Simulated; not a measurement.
**NiH2O2 (model structure): what the settings do to the optical spectrum**

Aim: to see which settings the spectrum of NiH2O2 (model structure) depends on, and what each costs. The structure is a model built here, which may or may not match a known phase.

Method: DFT, PBE, plane-wave PAW, default files, scalar-relativistic, independent-particle optical response without local fields.

**1. The structure**

The cell holds 5 atoms: 1 Ni, 2 O and 2 H. Its edges and angles: a = 3.004 Å, b = 3.004 Å, c = 31.391 Å, α = 90.0°, β = 90.0°, γ = 60.0°. All Mg replaced by Ni in a single layer of MgH2O2. Vacuum lies along c. The height across the vacuum is the one that the program set for its solve, not the one typed.

**2. Relaxation**

Spectra hang on bond lengths, so the cell is first brought to its minimum.

This step: DFT, PBE, plane-wave PAW, default files, scalar-relativistic, relaxation.

input.yaml reads:

```yaml
crystal:
  lattice:
    - [3.00422567, 0.0, 0.0]
    - [1.50211284, 2.60173575, 0.0]
    - [0.0, 0.0, 19.9770838]
  atoms:
    - { symbol: Ni, position: [0.3333, 0.3333, 0.5], spin: 1.0 }
    - { symbol: O, position: [0.0, 0.0, 0.54992885] }
    - { symbol: O, position: [0.6666, 0.6666, 0.45007115] }
    - { symbol: H, position: [0.9717, 0.9717, 0.59499494] }
    - { symbol: H, position: [0.6949, 0.6949, 0.40500506] }
  periodic: [true, true, false]
magnetization:
  spin_polarized: true
kpoints:
  mp_grid: { grid: [10, 10, 1] }
scf:
  occupations: { method: fermi_dirac, width: 0.05 }
hamiltonian:
  xc: pbe
  pseudopotentials: { kind: paw }
output:
  forces: true
  stress: true
relax:
  f_tol: 0.02
  max_steps: 50
  cell: {}
```

The run is started by

```sh
$ dft run input.yaml --threads 4 --pin off --max-ram 8192MiB --backend cpu --events-out ev --progress --plain --runs-dir out
```

Numbers of over 12 decimals in the logs are rounded to 6 here.

What it wrote:

```text
[...]
- [3.157870, 8.702127438360868e-5, 0]
    - [1.579011, 2.734752, 0]
    - [0, 0, 31.390888]
  atoms:
    - { symbol: Ni, position: [0.3333, 0.333300, 0.318199] }
    - { symbol: O, position: [-3.291534848721399e-5, -3.2915348487213024e-5, 0.349934] }
    - { symbol: O, position: [0.666633, 0.666633, 0.286464] }
    - { symbol: H, position: [1.000006, 1.000006, 0.380775] }
    - { symbol: H, position: [0.666594, 0.666594, 0.255622] }
[key lines of the parts left out:]
SCF converged after 10 iterations
Magnetization: 2.0000 μB (17.0000 up, 15.0000 down)
Free energy (F): -7005.448686 eV
Fermi energy:    -1.940497 eV
P = ½ c Tr σ = 0.0152 N/m
```

Run time: 18 s. Hardware: 4 threads of AMD EPYC 9R45, shared host; peak memory 0.86 GiB.

With the open boundary the program solves in a cell lengthened to 31.4 Å along the normal; volumes below are of that cell.

Step by step:

```tsv
step	energy less that of the first step (eV)	largest force component (eV/Å)	volume (Å³)
1	0.0000	3.2712	245.36
2	-0.2720	0.6857	253.98
3	-0.3290	0.0943	263.97
4	-0.3319	0.1407	267.43
5	-0.3360	0.0132	267.45
6	-0.3361	0.0006	267.47
7*	-0.3684	0.0043	267.47
8	-0.3680	0.0046	270.42
9	-0.3675	0.0021	271.09
10*	-0.3707	0.0025	271.09
```

Relaxation steps marked * repeat the geometry before them on a plane-wave basis chosen anew for their cell, so energy and pressure can jump there.

Forces are held to the 4 operations that the run works with; a distortion that breaks them can't arise in this run.

```tsv
cell as run	before	after	change
a (Å)	3.004	3.158	+5.1 %
b (Å)	3.004	3.158	+5.1 %
```

The atoms that moved most (Å, along periodic axes as changes of fractional coordinates times the final cell, across vacuum about the mean position):

```tsv
atom	dx	dy	dz	length
H4	0.134	0.077	0.067	0.169
H5	-0.134	-0.077	-0.067	0.169
```

The relaxed structure:

```cif
data_structure
_symmetry_space_group_name_H-M 'P 1'
_symmetry_Int_Tables_number 1
_cell_length_a 3.1579
_cell_length_b 3.1579
_cell_length_c 31.3909
_cell_angle_alpha 90.000
_cell_angle_beta 90.000
_cell_angle_gamma 59.997
_cell_volume 271.09
loop_
_atom_site_label
_atom_site_type_symbol
_atom_site_fract_x
_atom_site_fract_y
_atom_site_fract_z
_atom_site_occupancy
Ni1 Ni 0.33330 0.33330 0.31820 1
O2 O 0.99997 0.99997 0.34993 1
O3 O 0.66663 0.66663 0.28646 1
H4 H 0.00001 0.00001 0.38078 1
H5 H 0.66659 0.66659 0.25562 1
```

The relaxation ends with a largest force component of 0.0025 eV/Å.

**3. Spectrum**

The spectrum is a sum over vertical transitions between filled and empty bands at the fixed density, so many empty bands are needed.

This step: DFT, PBE, plane-wave PAW, default files, scalar-relativistic, independent-particle optical response without local fields.

input.yaml reads:

```yaml
crystal:
  lattice:
    - [3.1578703158, 8.70213e-05, 0.0]
    - [1.5790105258, 2.7347524016, 0.0]
    - [0.0, 0.0, 18.93]
  atoms:
    - { symbol: Ni, position: [0.3333, 0.3333, 0.5], spin: 1.0 }
    - { symbol: O, position: [-3.29153e-05, -3.29153e-05, 0.5526251089] }
    - { symbol: O, position: [0.6666329153, 0.6666329153, 0.4473748911] }
    - { symbol: H, position: [1.0000059352, 1.0000059352, 0.6037683767] }
    - { symbol: H, position: [0.6665940648, 0.6665940648, 0.3962316233] }
magnetization:
  spin_polarized: true
kpoints:
  mp_grid: { grid: [10, 10, 1] }
scf:
  occupations: { method: gaussian, width: 0.02 }
hamiltonian:
  xc: pbe
  pseudopotentials: { kind: paw }
output:
  optics:
    e_range: [0, 10]
    de: 0.05
    sigma: 0.05
    nscf_kmesh: { grid: [15, 15, 1] }
    bands: { spectra_wanted_up_to: 10 }
```

What it wrote:

```text
[...]
Crystal: 5 atoms, lattice volume = 163.477 Å³
Basis set: ecut = 420 eV, 3147 PW (Γ)
Bands: 22, of which v1, the nominal top of the filled ones, is band 16 counted from 1 (15 counted from 0)
[...]
k-points: 31 of 100
[...]
SCF 1 converged in 15 iterations: F = -7005.448721 eV  dr2 = 1.19e-13
[...]
SCF converged after 15 iterations
Magnetization: 2.0000 μB (17.0000 up, 15.0000 down)
[...]
Free energy (F): -7005.448721 eV
[...]
Fermi energy:    0.352430 eV
[...]
(head of the table of spectra)
# eps_inf(xx yy zz) = 1.891409 1.891393 1.743163
# eps_inf_bands = all
# eps_inf_summed_bands(xx yy zz) = 1.803168 1.803151 1.661095
# eps_inf_completed(xx yy zz) = 1.891409 1.891393 1.743163
# k_sum = mesh_cells
# eps2_relative_error = 0.0016
# eps_inf_relative_error = 0.0053
# f_sum_n_eff(xx yy zz) = 8.078909 8.078970 9.713885 of n_electrons = 32.000000
# f_sum_n_eff_momentum_only(xx yy zz) = 6.966964 6.967340 8.564063
# n_bands = 39
# n_bands_set_by = photon_energy
# valid_up_to_ev = 13.410926
# evaluated_top_ev = 124.200000
# all_electron_strengths = true
# band_completion = completed
# lanczos_steps = 11
# wanted_up_to_ev = 10.000000
# change_inside_cells = 0.0016 (estimated)
```

Run time: 27 s. Hardware: 4 threads; peak memory 1.8 GiB.

Numbers from this step:

- magnetization: 2.000 μB
- absolute magnetization: 2.044 μB
- site moments: 1.597, 0.07159, 0.07159, 0.001403, 0.001403 μB
- static polarisability along x: 1.343 Å
- onset (0.5 % absorbance, or the direct gap if higher): 1.712 eV
- strongest absorbance peak: 5.398 eV
- peak absorbance: 9.364 %
- least direct gap on the mesh: 1.095 eV
- bands summed: 39
- spectra valid up to: 13.41 eV
- program's estimate of the k-sum error in Im epsilon: 0.16 %
- electrons in the f-sum: 8.079

The absorbance of the free sheet, E ∥ x or y has structure finer than the step of the table below, so its rows give means over 0.25 eV, whole bins alone (the curve runs from 0 to 10 eV). Peaks (eV: height): 2.300: 2.17, 5.050: 8.52, 5.400: 9.36.

Absorbance of the free sheet, E ∥ x or y against photon energy; means over each step:

```tsv
photon energy (eV)	absorbance of the free sheet, E ∥ x or y (%)
0.75	0
1.00	0.00133
1.25	0.0291
1.50	0.128
1.75	0.779
2.00	1.19
2.25	1.74
2.50	1.00
2.75	0.413
3.00	0.455
3.25	0.448
3.50	0.828
3.75	1.15
4.00	1.70
4.25	1.98
4.50	2.75
4.75	3.64
5.00	6.97
5.25	6.18
5.50	6.80
5.75	5.17
6.00	2.98
6.25	1.49
6.50	1.48
6.75	1.56
7.00	1.36
7.25	1.40
7.50	1.60
7.75	1.66
8.00	2.07
8.25	2.04
8.50	2.52
8.75	2.98
9.00	3.33
9.25	3.92
9.50	3.74
9.75	3.89
```

**4. Coarser mesh, 9×9×1**

The spectrum is a sum over the zone, so the mesh is the first thing to converge.

input.yaml: that of step 3 with these lines changed.

```diff
@@ -25,3 +25,3 @@
     sigma: 0.05
-    nscf_kmesh: { grid: [15, 15, 1] }
+    nscf_kmesh: { grid: [9, 9, 1] }
     bands: { spectra_wanted_up_to: 10 }
```

What it wrote:

```text
[...]
Crystal: 5 atoms, lattice volume = 163.477 Å³
Basis set: ecut = 420 eV, 3147 PW (Γ)
Bands: 22, of which v1, the nominal top of the filled ones, is band 16 counted from 1 (15 counted from 0)
[...]
k-points: 31 of 100
[...]
SCF 1 converged in 15 iterations: F = -7005.448721 eV  dr2 = 1.19e-13
[...]
SCF converged after 15 iterations
Magnetization: 2.0000 μB (17.0000 up, 15.0000 down)
[...]
Free energy (F): -7005.448721 eV
[...]
Fermi energy:    0.352430 eV
[...]
(head of the table of spectra)
# eps_inf(xx yy zz) = 1.891585 1.891584 1.742563
# eps_inf_bands = all
# eps_inf_summed_bands(xx yy zz) = 1.803304 1.803303 1.661226
# eps_inf_completed(xx yy zz) = 1.891585 1.891584 1.742563
# k_sum = mesh_cells
# eps2_relative_error = 0.0013
# eps_inf_relative_error = 0.0058
# f_sum_n_eff(xx yy zz) = 8.085618 8.085811 9.718362 of n_electrons = 32.000000
# f_sum_n_eff_momentum_only(xx yy zz) = 6.971543 6.970476 8.567886
# n_bands = 39
# n_bands_set_by = photon_energy
# valid_up_to_ev = 13.437261
# evaluated_top_ev = 124.550000
# all_electron_strengths = true
# band_completion = completed
# lanczos_steps = 12
# wanted_up_to_ev = 10.000000
# change_inside_cells = 0.0026 (estimated)
```

Wall time 14 s (4 threads); peak memory 1 GiB.

Numbers from this step:

| Item | Value |
| --- | --- |
| peak absorbance | 9.369 % |
| spectra valid up to | 13.44 eV |
| program's estimate of the k-sum error in Im epsilon | 0.13 % |
| electrons in the f-sum | 8.086 |

The absorbance of the free sheet has structure finer than the step of the table below, so its rows give means over 0.5 eV, whole bins alone (the curve runs from 0 to 10 eV). Peaks (eV: height): base run 2.30: 2.17, 5.05: 8.52, 5.40: 9.36; coarser mesh, 9×9×1 2.30: 2.17, 5.05: 8.52, 5.40: 9.37.

The runs together. Absorbance of the free sheet against photon energy; means over each step:

```tsv
photon energy (eV)	base run (%)	coarser mesh, 9×9×1 (%)
0.5	0	0
1.0	0.00545	0.00543
1.5	0.189	0.189
2.0	1.25	1.25
2.5	1.10	1.10
3.0	0.429	0.429
3.5	0.802	0.802
4.0	1.60	1.60
4.5	2.70	2.70
5.0	5.95	5.95
5.5	6.58	6.58
6.0	2.95	2.95
6.5	1.48	1.48
7.0	1.38	1.37
7.5	1.59	1.59
8.0	1.96	1.96
8.5	2.48	2.48
9.0	3.42	3.42
9.5	3.82	3.82
```

The static polarisability stays at 1.34 Å, the least direct gap stays at 1.09 eV, the onset stays at 1.71 eV and the strongest peak stays at 5.40 eV, in 53 % of the base run's time.

**5. Line width, 0.3 eV**

Only the lines' width or shape changes, not the transitions.

input.yaml: that of step 4 with these lines changed.

```diff
@@ -24,4 +24,4 @@
     de: 0.05
-    sigma: 0.05
-    nscf_kmesh: { grid: [9, 9, 1] }
+    sigma: 0.3
+    nscf_kmesh: { grid: [15, 15, 1] }
     bands: { spectra_wanted_up_to: 10 }
```

What it wrote:

```text
[...]
Crystal: 5 atoms, lattice volume = 163.477 Å³
Basis set: ecut = 420 eV, 3147 PW (Γ)
Bands: 22, of which v1, the nominal top of the filled ones, is band 16 counted from 1 (15 counted from 0)
[...]
k-points: 31 of 100
[...]
SCF 1 converged in 15 iterations: F = -7005.448721 eV  dr2 = 1.19e-13
[...]
SCF converged after 15 iterations
Magnetization: 2.0000 μB (17.0000 up, 15.0000 down)
[...]
Free energy (F): -7005.448721 eV
[...]
Fermi energy:    0.352430 eV
[...]
(head of the table of spectra)
# eps_inf(xx yy zz) = 1.894665 1.894602 1.744821
# eps_inf_bands = all
# eps_inf_summed_bands(xx yy zz) = 1.813563 1.813501 1.671691
# eps_inf_completed(xx yy zz) = 1.894665 1.894602 1.744821
# k_sum = mesh_cells
# eps2_relative_error = 0.0064
# eps_inf_relative_error = 0.0053
# f_sum_n_eff(xx yy zz) = 8.431272 8.430439 10.129287 of n_electrons = 32.000000
# f_sum_n_eff_momentum_only(xx yy zz) = 7.232067 7.231759 8.903013
# n_bands = 41
# n_bands_set_by = photon_energy
# valid_up_to_ev = 13.749803
# evaluated_top_ev = 126.050000
# all_electron_strengths = true
# band_completion = completed
# lanczos_steps = 10
# wanted_up_to_ev = 10.000000
# change_inside_cells = 0.0011 (estimated)
```

Elapsed: 16 s, on 4 threads; peak memory 1.8 GiB; 62 s of CPU time.

Numbers from this step:

* static polarisability along x: 1.348 Å
* onset (0.5 % absorbance, or the direct gap if higher): 1.655 eV
* strongest absorbance peak: 5.307 eV
* peak absorbance: 6.614 %
* bands summed: 41
* spectra valid up to: 13.75 eV
* program's estimate of the k-sum error in Im epsilon: 0.64 %
* electrons in the f-sum: 8.431

The absorbance of the free sheet has structure finer than the step of the table below, so its rows give means over 0.25 eV, whole bins alone (the curve runs from 0 to 10 eV). Peaks (eV: height): base run 2.300: 2.17, 5.050: 8.52, 5.400: 9.36; line width, 0.3 eV 2.250: 1.40, 5.300: 6.61.

The runs together. The absorbance of the free sheet by photon energy; means over each step:

```tsv
photon energy (eV)	base run (%)	line width, 0.3 eV (%)
0.50	0	3.4e-5
0.75	0	9.1e-4
1.00	0.00133	0.00910
1.25	0.0291	0.0549
1.50	0.128	0.251
1.75	0.779	0.703
2.00	1.19	1.17
2.25	1.74	1.37
2.50	1.00	1.08
2.75	0.413	0.620
3.00	0.455	0.472
3.25	0.448	0.560
3.50	0.828	0.819
3.75	1.15	1.18
4.00	1.70	1.62
4.25	1.98	2.11
4.50	2.75	2.84
4.75	3.64	4.18
5.00	6.97	5.82
5.25	6.18	6.55
5.50	6.80	6.27
5.75	5.17	4.97
6.00	2.98	3.24
6.25	1.49	2.00
6.50	1.48	1.56
6.75	1.56	1.48
7.00	1.36	1.42
7.25	1.40	1.45
7.50	1.60	1.58
7.75	1.66	1.74
8.00	2.07	1.95
8.25	2.04	2.18
8.50	2.52	2.52
8.75	2.98	2.95
9.00	3.33	3.37
9.25	3.92	3.69
9.50	3.74	3.81
9.75	3.89	3.88
```

The static polarisability goes from 1.34 to 1.35 Å, the least direct gap stays at 1.09 eV, the onset goes from 1.71 to 1.66 eV and the strongest peak goes from 5.40 to 5.31 eV, in 59 % of the base run's time.

**6. Runs side by side**

Times are for 4 threads of AMD EPYC 9R45, shared host. The runs compared:

```tsv
no.	run	onset (0.5 % absorbance, or the direct gap if higher) (eV)	strongest absorbance peak (eV)	static polarisability along x (Å)	least direct gap on the mesh (eV)	time	memory (GiB)
1	spectrum	1.712	5.398	1.343	1.095	27 s	1.8
2	coarser mesh, 9×9×1	1.712	5.398	1.343	1.095	14 s	1.0
3	line width, 0.3 eV	1.655	5.307	1.348	1.095	16 s	1.8
```

**7. Summary of results**

| Quantity | Value |
| --- | --- |
| static polarisability along x | 1.34 Å |
| onset (0.5 % absorbance, or the direct gap if higher) | 1.71 eV |
| strongest absorbance peak | 5.40 eV |
| peak absorbance | 9.36 % |

What this shows: The static polarisability changes by under 1 % in “line width, 0.3 eV” and “coarser mesh, 9×9×1”. The absorbance passes 0.5 % only at 1.71 eV, 0.62 eV above the least direct gap: the lowest transitions are weak or forbidden for this polarisation, or few states take part. Across the runs of step 6 the onset (0.5 % absorbance, or the direct gap if higher) runs from 1.66 eV (line width, 0.3 eV) to 1.71 eV (coarser mesh, 9×9×1), while the wall time spans a factor of 1.9. Excitons and phonon-assisted transitions are missing, and so are local fields; PBE gaps are as a rule too small, which pulls the onset down and the polarisability up. In the base run ε includes the program's bounded estimate of what the bands above those summed add. The magnetic state comes from one start and need not be the lowest. In the base run the cell is 18.9 Å high, and the in-plane polarisability is (ε − 1) times that height over 4π; a run in another cell uses its own height.

[Logs are printed without paths, hosts, clocks, repeated set-up lines and the standing remarks that a program may print on its own settings, such as how far it seeks lower states.]

[Hosts, paths, dates, database ids (printed as entryN), source tags and the programs' standing remarks are cut or masked in the printed files.]
